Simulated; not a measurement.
# NaBi (P4/mmm): from the cell to its phonons, part 2 of 3

How does NaBi (P4/mmm) vibrate, and is this structure a minimum?

DFT PBEsol, scalar-relativistic, plane waves, PAW; PAW set soft_1.

So far: The starting structure; Bringing the structure to rest. The relaxed cell has a = 3.389, c = 4.844 Å (conventional setting).

## 3. Tight relaxation

Phonons need a cell at rest on their own settings, so the relaxation is repeated with tight tolerances on forces and stress on the k mesh and occupations of the first response run.

The input, input.yaml:

```yaml
crystal:
  lattice:
    - [3.3887076607, 0.0, 0.0]
    - [0.0, 3.3887076607, 0.0]
    - [0.0, 0.0, 4.844025683]
  atoms:
    - { symbol: Na, position: [0.5, 0.5, 0.5] }
    - { symbol: Bi, position: [0.0, 0.0, 0.0] }
kpoints:
  mp_grid: { grid: [16, 16, 10] }
hamiltonian:
  xc: pbesol
  pseudopotentials: { kind: paw, paw: { folder: soft_1 }, xc_functional: pbe }
scf:
  occupations: { method: methfessel_paxton, width: 0.2 }
output:
  forces: true
  stress: true
  eigenvalues: true
  write_density: true
  write_potential: true
  elf: true
  volumetric_format: npy
relax:
  adjacent_minimum: "off"
  f_tol: 0.001
  max_steps: 60
  cell: { stress_tol: 0.01 }
```

On the command line:

```bash
> dft run input.yaml --threads 4 --pin off --max-ram 15360MiB --backend cpu --events-out ev --progress --plain --runs-dir out
```

Numbers of over 12 decimals in the logs are rounded to 6 here.

What it wrote:

```text
[...]
Crystal: 2 atoms, lattice volume = 55.626 Å³
Basis set: ecut = 420 eV, 1069 PW (Γ), exchange–correlation on 48×48×72 points (8 copies of the dense FFT grid, shifted against one another)
Bands: 16, of which v1, the nominal top of the filled ones, is band 12 counted from 1 (11 counted from 0)
Symmetry: 16 space group operations
[...]
k-points: 270 of 2560
[...]
k-point 269: bands = [... 8 lower, -14.5251, -0.9197, 5.3932, 5.3932, 7.6228, 10.8011, 11.3641, 11.3641]
--- Relaxed structure (4 steps of the walk, 4 accepted, 1 SCFs on fresh bases) ---
[...]
cell:  # Å, volume = 55.5743 Å³
    - [3.377678, 0, 0.0]
    - [0, 3.377678, 0.0]
    - [0.0, 0.0, 4.871221]
  atoms:
    - { symbol: Na, position: [0.5, 0.5, 0.5] }
    - { symbol: Bi, position: [0, 0, 0.0] }
[key lines of the parts left out:]
SCF converged after 6 iterations
Free energy (F): -13720.974809 eV
Fermi energy:    7.724708 eV
P = ⅓ Tr σ = -0.0018 GPa (-0.018 kbar)
```

The job ended after 14 s (4 threads of Arm Neoverse V2, shared host; peak memory 0.52 GiB; 54 s of CPU time).

Step by step:

```csv
step,energy less that of the first step (eV),largest force component (eV/Å),pressure (GPa),volume (Å³)
1,0.0000,0.0000,-0.08,55.63
2,-0.0004,0.0000,0.02,55.51
3,-0.0004,0.0000,0.01,55.55
4,-0.0004,0.0000,0.00,55.57
5*,-0.0004,0.0000,0.00,55.57
```

Relaxation steps marked * repeat the geometry before them on a plane-wave basis chosen anew for their cell, so energy and pressure can jump there.

The run keeps the 16 symmetry operations that it works with, so distortions that break them were not tested.

```
conventional cell, symmetrised  before  after  change
                         a (Å)   3.389  3.378  -0.3 %
                         b (Å)   3.389  3.378  -0.3 %
                         c (Å)   4.844  4.871  +0.6 %
              volume (Å³/atom)   27.81  27.79  -0.1 %
```

The relaxed structure:

```xyz
2
Lattice="3.3777 0.0000 0.0000 0.0000 3.3777 0.0000 0.0000 0.0000 4.8712" Properties=species:S:1:pos:R:3 pbc="T T T"
Na    1.6888    1.6888    2.4356
Bi    0.0000    0.0000    0.0000
```

This step gave:

```
pressure        : -0.001771 GPa
volume per atom : 27.79 Å³
```

Electrostatic potential energy in the ac plane at fractional y = 0.500, with atoms of Na within 0.2 Å of it. With pseudopotentials it is smooth inside the atoms' cores, unlike the true potential.

Values in eV, 20 rows by 14 columns, each cell a mean:
```
  8   9   9  10  10  11  11  11  11  11  10   9   9   8
  9   9   9  10  10  11  11  11  11  10  10  10   9   9
  9  10  10  10  10  10  10  10  10  10  10  10  10   9
 10  10  10  10  10  10  10  10  10  10  10  10  10  10
 10  10  10   9   9   8   8   8   8   8   9  10  10  10
 10  10   9   9   8   6   5   5   5   7   8   9  10  10
 10   9   9   7   6   2  -2  -5  -2   3   6   8   9  10
  9   9   8   6   2 -11 -27 -34 -25  -7   3   6   8   9
  9   8   7   5  -5 -35 -56 -56 -56 -28  -2   5   7   9
  9   8   7   4  -9 -43 -56 -56 -56 -36  -5   5   7   8
  9   8   7   5  -6 -37 -56 -56 -56 -30  -3   5   7   9
  9   9   8   6   1 -17 -37 -44 -35 -12   2   6   8   9
 10   9   9   7   5   1  -4  -7  -4   3   6   7   9  10
 10  10   9   8   7   6   5   4   5   6   8   9   9  10
 10  10  10   9   9   8   8   7   8   8   9   9  10  10
 10  10  10  10  10   9   9   9   9   9  10  10  10  10
 10  10  10  10  10  10  10  10  10  10  10  10  10  10
  9   9   9  10  10  11  11  11  11  10  10  10   9   9
  8   9   9  10  10  11  11  11  11  11  10  10   9   9
  8   8   9  10  10  11  11  11  11  11  10   9   9   8
```
Columns run along a (3.4 Å; values clipped at the 3rd and 97th percentile), rows up along c (4.9 Å). Atoms in or near the plane, at fractional coordinates: Na at (0.50, 0.50).

ELF in the ac plane at fractional y = 0.500, with atoms of Na within 0.2 Å of it. It is the smooth field of the valence electrons, not physical close to the nuclei.

Ten even steps from '_' (0.01) to '@' (0.59):
```
++++++====--::::....::::--====++++
++++++====--::::....::::--====++++
++++++====--::::....::::--====++++
++++++====--::........::--====++++
++++++==--::....____....::--==++++
++++==--::..____________..::--==++
====--::..________________..::--==
==--::..______..::::..______..::--
--::..______--##%%%%##--______..::
....______--%%@@@@@@@@%%--______..
..______..##@@@@####@@@@##..______
________::%%@@##====##@@%%::______
________::%%@@##====##@@%%::______
..______..##@@@@####@@@@##..______
....______--%%@@@@@@@@%%--______..
--::..______--##%%%%##--______..::
==--::..______..::::..______..::--
====--::..________________..::--==
++++==--::..____________..::--==++
++++++==--::....____....::--==++++
++++++====--::........::--====++++
++++++====--::::....::::--====++++
++++++====--::::....::::--====++++
++++++====--::::....::::--====++++
++++++====--::::....::::--====++++
```
Columns run along a (3.4 Å), rows up along c (4.9 Å). Atoms in or near the plane, at fractional coordinates: Na at (0.50, 0.50).

Valence density in the ac plane at fractional y = 0.500, with atoms of Na within 0.2 Å of it. It is the smooth field of the valence electrons, not physical close to the nuclei.

Values in e/Å³, 20 rows by 14 columns, each cell a mean:
```
 0  0  0  0  0  0  0  0  0  0  0  0  0  0
 0  0  0  0  0  0  0  0  0  0  0  0  0  0
 0  0  0  0  0  0  0  0  0  0  0  0  0  0
 0  0  0  0  0  0  0  0  0  0  0  0  0  0
 0  0  0  0  0  0  0  0  0  0  0  0  0  0
 0  0  0  0  0  0  0  0  0  0  0  0  0  0
 0  0  0  0  0  0  0  1  0  0  0  0  0  0
 0  0  0  0  0  1  3  4  2  1  0  0  0  0
 0  0  0  0  1  4 11 14 10  3  0  0  0  0
 0  0  0  0  1  6 16 21 14  4  1  0  0  0
 0  0  0  0  1  4 12 16 11  3  0  0  0  0
 0  0  0  0  0  2  4  6  4  1  0  0  0  0
 0  0  0  0  0  0  0  1  0  0  0  0  0  0
 0  0  0  0  0  0  0  0  0  0  0  0  0  0
 0  0  0  0  0  0  0  0  0  0  0  0  0  0
 0  0  0  0  0  0  0  0  0  0  0  0  0  0
 0  0  0  0  0  0  0  0  0  0  0  0  0  0
 0  0  0  0  0  0  0  0  0  0  0  0  0  0
 0  0  0  0  0  0  0  0  0  0  0  0  0  0
 0  0  0  0  0  0  0  0  0  0  0  0  0  0
```
Columns run along a (3.4 Å), rows up along c (4.9 Å). Atoms in or near the plane, at fractional coordinates: Na at (0.50, 0.50).

The forces vanish by symmetry and the pressure is -0.002 GPa, within the tolerances set. The cell now holds 27.79 Å³/atom.

## 4. Modes at Γ

The zone centre comes first: it holds the modes that light can see, as far as symmetry allows. No field response is asked, since the mesh shows no gap.

input.yaml, the sections that differ from step 3:

```yaml
crystal:
  lattice:
    - [3.3776781466, 0.0, 0.0]
    - [0.0, 3.3776781466, 0.0]
    - [0.0, 0.0, 4.8712213389]
  atoms:
    - { symbol: Na, position: [0.5, 0.5, 0.5] }
    - { symbol: Bi, position: [0.0, 0.0, 0.0] }
output:
  eigenvalues: true
phonons:
  method: dfpt
# kpoints, hamiltonian, scf: as in step 3
# relax: removed
```

What it wrote:

```text
zone centre: on kpoints.mp_grid the ground state, and the responses unless they are solved on pairs of k-points, stand on 486 of the mesh's 2560 k-points, reduced under 8 symmetry operations, with k and −k counted as one. Each operation leaves every solved displacement unchanged or reverses it
[...]
Crystal: 2 atoms, lattice volume = 55.574 Å³
Basis set: ecut = 420 eV, 1073 PW (Γ), exchange–correlation on 48×48×72 points (8 copies of the dense FFT grid, shifted against one another)
Bands: 16, of which v1, the nominal top of the filled ones, is band 12 counted from 1 (11 counted from 0)
Symmetry: 16 space group operations
k-points: 486 of 2560 (irreducible under 8 space group operations)
[...]
SCF iter   1: F=—  HF=-13721.626293 eV  |F-HF|=—  |Δ(HF+E_count)|=         —  Δρ=4.39e-2  dr2=1.51e0  ethr=3.10e-3  ⟨swp⟩=5.0  Hψ=41988  notcnv=0
[...]
SCF iter  12: F=-13720.974809 eV  HF=-13720.974809 eV  |F-HF|=1.82e-12  |Δ(HF+E_count)|=  7.28e-12  S|Δr|=    0.00e0  Δρ=5.49e-8  dr2=1.50e-12  ethr=1.00e-12  ⟨swp⟩=5.7  Hψ=30588  notcnv=0
the search or the solves at the SCF's close seem to have found levels that the self-consistency loop had missed (the run counts 2). By its estimate they hold under 1e-12 electrons; where the run keeps them, the occupations were computed again with them
SCF 1 converged in 12 iterations: F = -13720.974809 eV  dr2 = 1.50e-12
[...]
DFPT response loops at Γ: preconditioner auto → Kerker (q_TF=auto, 2.372 Å⁻¹) (partly filled bands, converged f_vac=0.000); β = 1.00, the filter's whole step (`scf.mixing.beta` (0.50) is not read by the response loops under this deck's `scf.mixing.preconditioner`; to damp them name `kerker` or `kerker_dos`, under which they read `scf.mixing.beta`, and type it under 1.00, their step now; both keys bind the ground state too); Broyden in place of MSR1
SCF converged after 12 iterations
[...]
Free energy (F): -13720.974809 eV
[...]
Internal energy: -13720.974392 eV  (E = F + TS)
E sigma→0 (E₀):  -13720.974705 eV
Entropy (-TS):   -0.000417 eV (-0.209 meV/atom)
Fermi energy:    7.724707 eV
[...]
--- Band table (eV; the first three rows and the last of 486) ---
  k-point 0: bands = [... 8 lower, -14.5857, -4.2546, 5.7004, 8.1794, 10.8363, 10.8363, 14.1207, 14.6367]
  k-point 1: bands = [... 8 lower, -14.5856, -4.2379, 5.3091, 8.7378, 10.8515, 10.8515, 14.1566, 14.6878]
  k-point 2: bands = [... 8 lower, -14.5855, -4.1933, 4.6237, 9.9253, 10.8919, 10.8919, 14.2558, 14.8410]
  k-point 485: bands = [... 8 lower, -14.5251, -0.9197, 5.3932, 5.3932, 7.6228, 10.8011, 11.3641, 11.3641]
--- Phonons (Γ-DFPT): 4 representative perturbations + reference, on 486 of 2560 k-points (Σ response iterations 12) ---
  k mesh reduced under 8 symmetry operations, with k and −k counted as one. Each operation leaves every solved displacement unchanged or reverses it
  ASR residual: 1.590e-5 → 0.000e0 eV/Å²; symmetrization residual: 3.642e-6 eV/Å²
  ASR residual per site (eV/Å²): 1.59e-5 1.21e-5
  Γ frequencies (cm⁻¹): 0.00 0.00 0.00 102.14 102.14 161.65
  non-analytic LO–TO correction: not included (Born effective charges unavailable; polar crystals: no LO–TO splitting at Γ)
```

It took 37 s on 4 threads; peak memory 1.3 GiB.

Reading the cycles: dr2 is the Hartree energy of the density residual (eV), the measure of convergence; HF is the Harris–Foulkes estimate of the energy, which meets the free energy F at convergence.

This step gave:

- sum-rule residual before enforcement: 1.59e-5 eV/Å²
- point group: 4/mmm
- highest optical mode at the zone centre (no LO-TO term): 161.7 cm⁻¹
- lowest optical zone-centre mode: 102.1 cm⁻¹

Patterns of degenerate modes are one choice out of their space. Modes at Γ, with each element's share of the kinetic energy:

| mode | frequency (cm⁻¹) | symmetry | Na % | Bi % |
| --- | --- | --- | --- | --- |
| 1 | 0.0 | acoustic | 10 | 90 |
| 2 | 0.0 | acoustic | 10 | 90 |
| 3 | 0.0 | acoustic | 10 | 90 |
| 4 | 102.1 | Eu | 90 | 10 |
| 5 | 102.1 | Eu | 90 | 10 |
| 6 | 161.7 | A2u | 90 | 10 |

Displacements in mode 4 (102.1 cm⁻¹), the largest set to 1:
```
Na1  1.00  0.00  0.00
Bi2 -0.11  0.00  0.00
```

Displacements in mode 6 (161.7 cm⁻¹), the largest set to 1:
```
Na1  0.00  0.00  1.00
Bi2  0.00  0.00 -0.11
```

Before it was imposed, the acoustic sum rule was missed by 1.6e-5 eV/Å². Small misses are needed for a sound result but don't prove that mesh and cutoff are converged. The lowest optical mode is real, 102 cm⁻¹.

(Part 2 of 3 ends here.)

[Logs are printed without paths, hosts, clocks, repeated set-up lines and the standing remarks that a program may print on its own settings, such as how far it seeks lower states.]

[Hosts, paths, dates, database ids (printed as entryN), source tags and the programs' standing remarks are cut or masked in the printed files.]
